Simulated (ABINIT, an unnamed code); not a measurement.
# Converging GW for NaCl (Fm-3m) in ABINIT, part 2 of 2

Wanted: a converged G0W0 gap of NaCl (Fm-3m), or an estimate of the limit.

ABINIT 10.8.3.22 (patched build); PBE and many-body steps on it, plane waves. Known limits of the many-body steps: not at the basis limit; coarse k mesh.

So far. Step 3 (Screening, 4×4×4 mesh, 17 bands, screening to 62.6 eV): Local fields lower ε∞ by 15 %. On a Γ-centred mesh this coarse the value itself is usually too large, while a short band sum pulls it down. Step 4 (17 bands, 62.6 eV): The gap on the mesh goes from 5.15 eV to 7.93 eV, a correction of +2.78 eV.

The database entry behind the starting cell differs from later determinations by our own check (an axis about 0.4 % short against later determinations), so it need not match the best structure at ambient conditions.

### 6. 37 bands, 114.3 eV

This step: G0W0 on PBE, plane waves, norm-conserving pseudopotentials.

run.abi

```
acell 3*1.0 Angstrom
rprim 
  0.000000000000 2.810000000000 2.810000000000
  2.810000000000 0.000000000000 2.810000000000
  2.810000000000 2.810000000000 0.000000000000
ntypat 2
znucl 11 17
natom 2
typat 1 2
xred 
  0.000000000000 0.000000000000 0.000000000000
  0.500000000000 0.500000000000 0.500000000000
pp_dirpath "pseudos"
pseudos "Na.upf, Cl.upf"
ecut 38
ngkpt 4 4 4
nshiftk 1
shiftk 0 0 0
kptopt 1
chksymbreak 0
istwfk *1
occopt 1
irdwfk 1
optdriver 4
nband 37
gwcalctyp 0
ecutsigx 38
symsigma 1
nkptgw 1
kptgw 
  0.0000000000 0.0000000000 0.0000000000
bdgw 
  6 12
ecuteps 4.2
irdscr 1
ppmodel 1
indata_prefix "in"
outdata_prefix "out"
tmpdata_prefix "tmp"
```

Launch:

```console
$ abinit run.abi > log
```

Numbers of over 12 decimals in the logs are rounded to 6 here.

Log:

```text
.Version 10.8.3.22 of ABINIT. v10.8.2 released Aug 2026.

 Symmetries : space group Fm -3 m (#225); Bravais cF (face-center cubic)
[... echo of the input left out ...]
== DATASET  1 ==================================================================
-   mpi_nproc: 1, omp_nthreads: -1 (-1 if OMP is not activated)

--- !DatasetInfo
iteration_state: {dtset: 1, }
dimensions: {natom: 2, nkpt: 8, mband: 37, nsppol: 1, nspinor: 1, nspden: 1, mpw: 3383, }
cutoff_energies: {ecut:  38.0, pawecutdg:  -1.0, }
electrons: {nelect:   1.60000000E+01, charge:   0.00000000E+00, occopt:   1.00000000E+00, tsmear:   1.00000000E-02, }

 SIGMA: Calculation of the GW corrections

 Based on a program developped by R.W. Godby, V. Olevano, G. Onida, and L. Reining.
 Incorporated in ABINIT by V. Olevano, G.-M. Rignanese, and M. Torrent.
.Using double precision arithmetic ; gwpc =  8

[... cell and pseudopotentials left out ...]
--------------------------------------------------------------------------------

 ==== K-mesh for the wavefunctions ====
 Number of points in the irreducible wedge :     8
[... list of points left out ...]
 Together with 48 symmetry operations and time-reversal symmetry
 yields    64 points in the full Brillouin Zone.

 ==== Q-mesh for screening function ====
 Number of points in the irreducible wedge :     8
[... list of points left out ...]
 Together with 48 symmetry operations and time-reversal symmetry
 yields    64 points in the full Brillouin Zone.

 vcoul_init : cutoff-mode = AUXILIARY_FUNCTION
 q-points for optical limit:   1
     1)      0.000010    0.000020    0.000030
 setmesh: FFT mesh size selected  =    45x   45x   45
          total number of points  =        91125

 Number of electrons calculated from density =   16.0000; Expected =   16.0000
[...]
number of q-points in BZ                           64
 number of frequencies for dSigma/dE                 9
 frequency step for dSigma/dE [eV]                0.25
 number of omega for Sigma on real axis              0
 max omega for Sigma on real axis  [eV]           0.00
 zcut for avoiding poles [eV]                     0.10

 EPSILON^-1 parameters (SCR file):
 dimension of the eps^-1 matrix on file            113
 dimension of the eps^-1 matrix used               113
 number of plane-waves for wavefunctions          3383
 number of bands                                    37
 number of q-points in IBZ                           8
 number of frequencies                               2
 number of real frequencies                          1
 number of imag frequencies                          1

 matrix elements of self-energy operator (all in [eV])

 Perturbative Calculation

--- !SelfEnergy_ee
iteration_state: {dtset: 1, }
kpoint     : [   0.000,    0.000,    0.000, ]
spin       : 1
KS_gap     :    5.150
QP_gap     :    7.917
Delta_QP_KS:    2.767
data: !SigmaeeData |
     Band     E0 <VxcDFT>   SigX SigC(E0)      Z dSigC/dE  Sig(E)    E-E0       E
        6  -0.539 -14.493 -18.927   2.387   0.816  -0.226 -16.163  -1.669  -2.208
        7  -0.539 -14.493 -18.927   2.387   0.816  -0.226 -16.163  -1.669  -2.208
        8  -0.539 -14.493 -18.927   2.387   0.816  -0.226 -16.163  -1.669  -2.208
        9   4.611  -8.178  -4.163  -2.748   0.867  -0.154  -7.080   1.098   5.709
       10  10.523  -8.376  -3.599  -2.834   0.860  -0.163  -6.706   1.671  12.194
       11  10.523  -8.376  -3.599  -2.834   0.860  -0.163  -6.706   1.671  12.194
       12  10.523  -8.376  -3.599  -2.834   0.860  -0.163  -6.706   1.671  12.194

== END DATASET(S) ==============================================================
================================================================================

 -outvars: echo values of variables after computation  --------
           etotal      0.0000000000E+00
            nband          37
             nkpt           8
          spgroup         225
 [... the other variables as echoed above ...]

 Calculation completed.
```

This step gave:

```yaml
g0w0_gap_on_the_points_computed: 7.917 eV
starting_gap_on_the_mesh: 5.150 eV
k_of_the_valence_top: 0, 0, 0
k_of_the_conduction_bottom: 0, 0, 0
z_at_the_valence_top: 0.816
z_at_the_conduction_bottom: 0.867
least_direct_g0w0_gap_on_the_computed_points: 7.917 eV
```

Against G0W0 in ABINIT (4×4×4 mesh, 17 bands, screening to 62.6 eV, Godby-Needs plasmon pole), the gap moves by −0.016 eV.

### 7. Screening, 4×4×4 mesh, 80 bands, screening to 176.9 eV

This step: RPA screening on PBE, plane waves, norm-conserving pseudopotentials.

run.abi, as its differences from that of step 6:

```diff
@@ -23,15 +23,8 @@
 irdwfk 1
-optdriver 4
-nband 37
-gwcalctyp 0
-ecutsigx 38
-symsigma 1
-nkptgw 1
-kptgw 
-  0.0000000000 0.0000000000 0.0000000000
-bdgw 
-  6 12
-ecuteps 4.2
-irdscr 1
-ppmodel 1
+optdriver 3
+nband 80
+ecuteps 6.5
+inclvkb 2
+awtr 1
+symchi 1
 indata_prefix "in"
```

Launch:

```console
$ abinit run.abi > log
```

Log:

```text
.Version 10.8.3.22 of ABINIT. v10.8.2 released Aug 2026.

 Symmetries : space group Fm -3 m (#225); Bravais cF (face-center cubic)
[... echo of the input left out ...]
== DATASET  1 ==================================================================
-   mpi_nproc: 1, omp_nthreads: -1 (-1 if OMP is not activated)

--- !DatasetInfo
iteration_state: {dtset: 1, }
dimensions: {natom: 2, nkpt: 8, mband: 80, nsppol: 1, nspinor: 1, nspden: 1, mpw: 3383, }
cutoff_energies: {ecut:  38.0, pawecutdg:  -1.0, }
[...]
--------------------------------------------------------------------------------
[... chi0 elements left out ...]
 For q-point:  0.000010 0.000020 0.000030
  dielectric constant =   2.3730
  dielectric constant without local fields =   2.7874

  Average fulfillment of the sum rule on Im[epsilon] for q-point    1 :     55.67  [%]
[... wings left out ...]
  q-point number  2        q = ( 0.250000, 0.000000, 0.000000) [r.l.u.]
--------------------------------------------------------------------------------
[... chi0 elements left out ...]
  Average fulfillment of the sum rule on Im[epsilon] for q-point    2 :     65.25  [%]

 [... 6 further q-points ...]
```

Numbers from this step:

- ε∞ with local fields, on this mesh, along the program's q direction: 2.373
- the same without local fields: 2.787
- plasma frequency: 22.30 eV
- plane waves in the screening matrix: 259

### 8. 80 bands, 176.9 eV

This step: G0W0 on PBE, plane waves, norm-conserving pseudopotentials.

run.abi, as its differences from that of step 7:

```diff
@@ -23,8 +23,15 @@
 irdwfk 1
-optdriver 3
+optdriver 4
 nband 80
+gwcalctyp 0
+ecutsigx 38
+symsigma 1
+nkptgw 1
+kptgw 
+  0.0000000000 0.0000000000 0.0000000000
+bdgw 
+  6 12
 ecuteps 6.5
-inclvkb 2
-awtr 1
-symchi 1
+irdscr 1
+ppmodel 1
 indata_prefix "in"
```

Launch:

```console
$ abinit run.abi > log
```

Log:

```text
.Version 10.8.3.22 of ABINIT. v10.8.2 released Aug 2026.

 Symmetries : space group Fm -3 m (#225); Bravais cF (face-center cubic)
[... echo of the input left out ...]
== DATASET  1 ==================================================================
-   mpi_nproc: 1, omp_nthreads: -1 (-1 if OMP is not activated)

--- !DatasetInfo
iteration_state: {dtset: 1, }
dimensions: {natom: 2, nkpt: 8, mband: 80, nsppol: 1, nspinor: 1, nspden: 1, mpw: 3383, }
cutoff_energies: {ecut:  38.0, pawecutdg:  -1.0, }
[...]
10  10.523  -8.376  -3.599  -3.173   0.858  -0.166  -7.000   1.376  11.900
       11  10.523  -8.376  -3.599  -3.173   0.858  -0.166  -7.000   1.376  11.900
       12  10.523  -8.376  -3.599  -3.173   0.858  -0.166  -7.000   1.376  11.900

== END DATASET(S) ==============================================================
================================================================================

 -outvars: echo values of variables after computation  --------
           etotal      0.0000000000E+00
            nband          80
             nkpt           8
          spgroup         225
 [... the other variables as echoed above ...]

 Calculation completed.
```

This step gave:

- G0W0 gap on the points computed: 7.999 eV
- starting gap on the mesh: 5.150 eV
- k of the valence top: 0, 0, 0
- k of the conduction bottom: 0, 0, 0
- least direct G0W0 gap on the computed points: 7.999 eV

Against G0W0 in ABINIT (4×4×4 mesh, 37 bands, screening to 114.3 eV, Godby-Needs plasmon pole), the gap moves by +0.082 eV.

### 9. Side by side

| run | mesh | bands | screening cutoff (eV) | DFT gap (eV) | gap on the mesh (eV) | direct (eV) | ε∞ used |
| --- | --- | --- | --- | --- | --- | --- | --- |
| 17 bands, 62.6 eV | 4×4×4 | 17 | 62.6 | 5.150 | 7.933 | 7.933 | 2.32 |
| 37 bands, 114.3 eV | 4×4×4 | 37 | 114.3 | 5.150 | 7.917 | 7.917 | 2.36 |
| 80 bands, 176.9 eV | 4×4×4 | 80 | 176.9 | 5.150 | 7.999 | 7.999 | 2.37 |

### 10. What came out

```yaml
17_bands_62p6_ev: 7.933 eV
37_bands_114p3_ev: 7.917 eV
80_bands_176p9_ev: 7.999 eV
known_limits: not at the basis limit; coarse k mesh
```

What this shows: From the first rung to the last the gap moves by +0.07 eV. The gap turns back along the series, so no limit is drawn from it. In the G0W0 runs levels were corrected at 1 k point alone, so a gap called «on the mesh» is the least over those, and an edge elsewhere would be missed. The 4×4×4 mesh is coarse for this cell, which bears on the long-range parts of exchange and screening.

[Paths, hosts, dates, memory and timing lines, banners, echoed tables and standing remarks are left out of the program output.]

[Logs are printed without paths, hosts, clocks, repeated set-up lines and the standing remarks that a program may print on its own settings, such as how far it seeks lower states.]

[Runs of the session that timed out or met a known fault of the program may be left out.]

[Hosts, paths, dates, database ids (printed as entryN), source tags and the programs' standing remarks are cut or masked in the printed files.]

[G0W0 gaps are taken among the corrected bands and points alone; a level outside them can change the order at an edge.]

[Where the unnamed code stands beside ABINIT at settings called matched, ABINIT's density can come from a denser mesh and the files from another edition; pairs whose starting gaps differed by over 0.03 eV were left out, so agreement reads better than it is.]
